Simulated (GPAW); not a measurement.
Planning a run of GPAW 26.7.0 on SiC (Moissanite). The input:

```python
import json
import numpy as np
from gpaw.mpi import world
from gpaw import GPAW

calc = GPAW('gs.gpw').fixed_density(kpts={'size': (9, 9, 6), 'gamma': True},
    nbands=54,
    convergence={'bands': 47},
    txt='nscf.txt')
calc.write('full.gpw', mode='all')
res = {}
kpts = calc.get_ibz_k_points()
res['kpts'] = kpts
res['eigenvalues'] = [calc.get_eigenvalues(kpt=k) for k in range(len(kpts))]
res['n_electrons'] = calc.get_number_of_electrons()

if world.rank == 0:
    with open('result.json', 'w') as f:
        json.dump(res, f, default=lambda x: x.tolist())
```

```sh
mpirun -n 4 gpaw python run.py
```

The stored states that it reads are on a 9×9×6 mesh. The structure is hexagonal, space group P6_3mc (No. 186). The conventional cell has a = 3.076 Å, b = 3.076 Å, c = 5.048 Å, α = 90.00°, β = 90.00°, γ = 120.00°. Nearest to Si lie 4 C at 1.87 to 1.94 Å. Nearest to C lie 4 Si at 1.87 to 1.94 Å. Farther neighbours are not listed.

Question: How long will it take on 4 MPI ranks of Intel Xeon Platinum 8375C at 2.90GHz (Ice Lake), shared host, and how much memory?

It took 20 s; on shared hardware allow 9.8 s to 39 s. Peak host memory was 0.8 GiB.

[Paths, hosts, dates, memory and timing lines, banners, echoed tables and standing remarks are left out of the program output.]

[Logs are printed without paths, hosts, clocks, repeated set-up lines and the standing remarks that a program may print on its own settings, such as how far it seeks lower states.]

[Runs of the session that timed out or met a known fault of the program may be left out.]

[Hosts, paths, dates, database ids (printed as entryN), source tags and the programs' standing remarks are cut or masked in the printed files.]
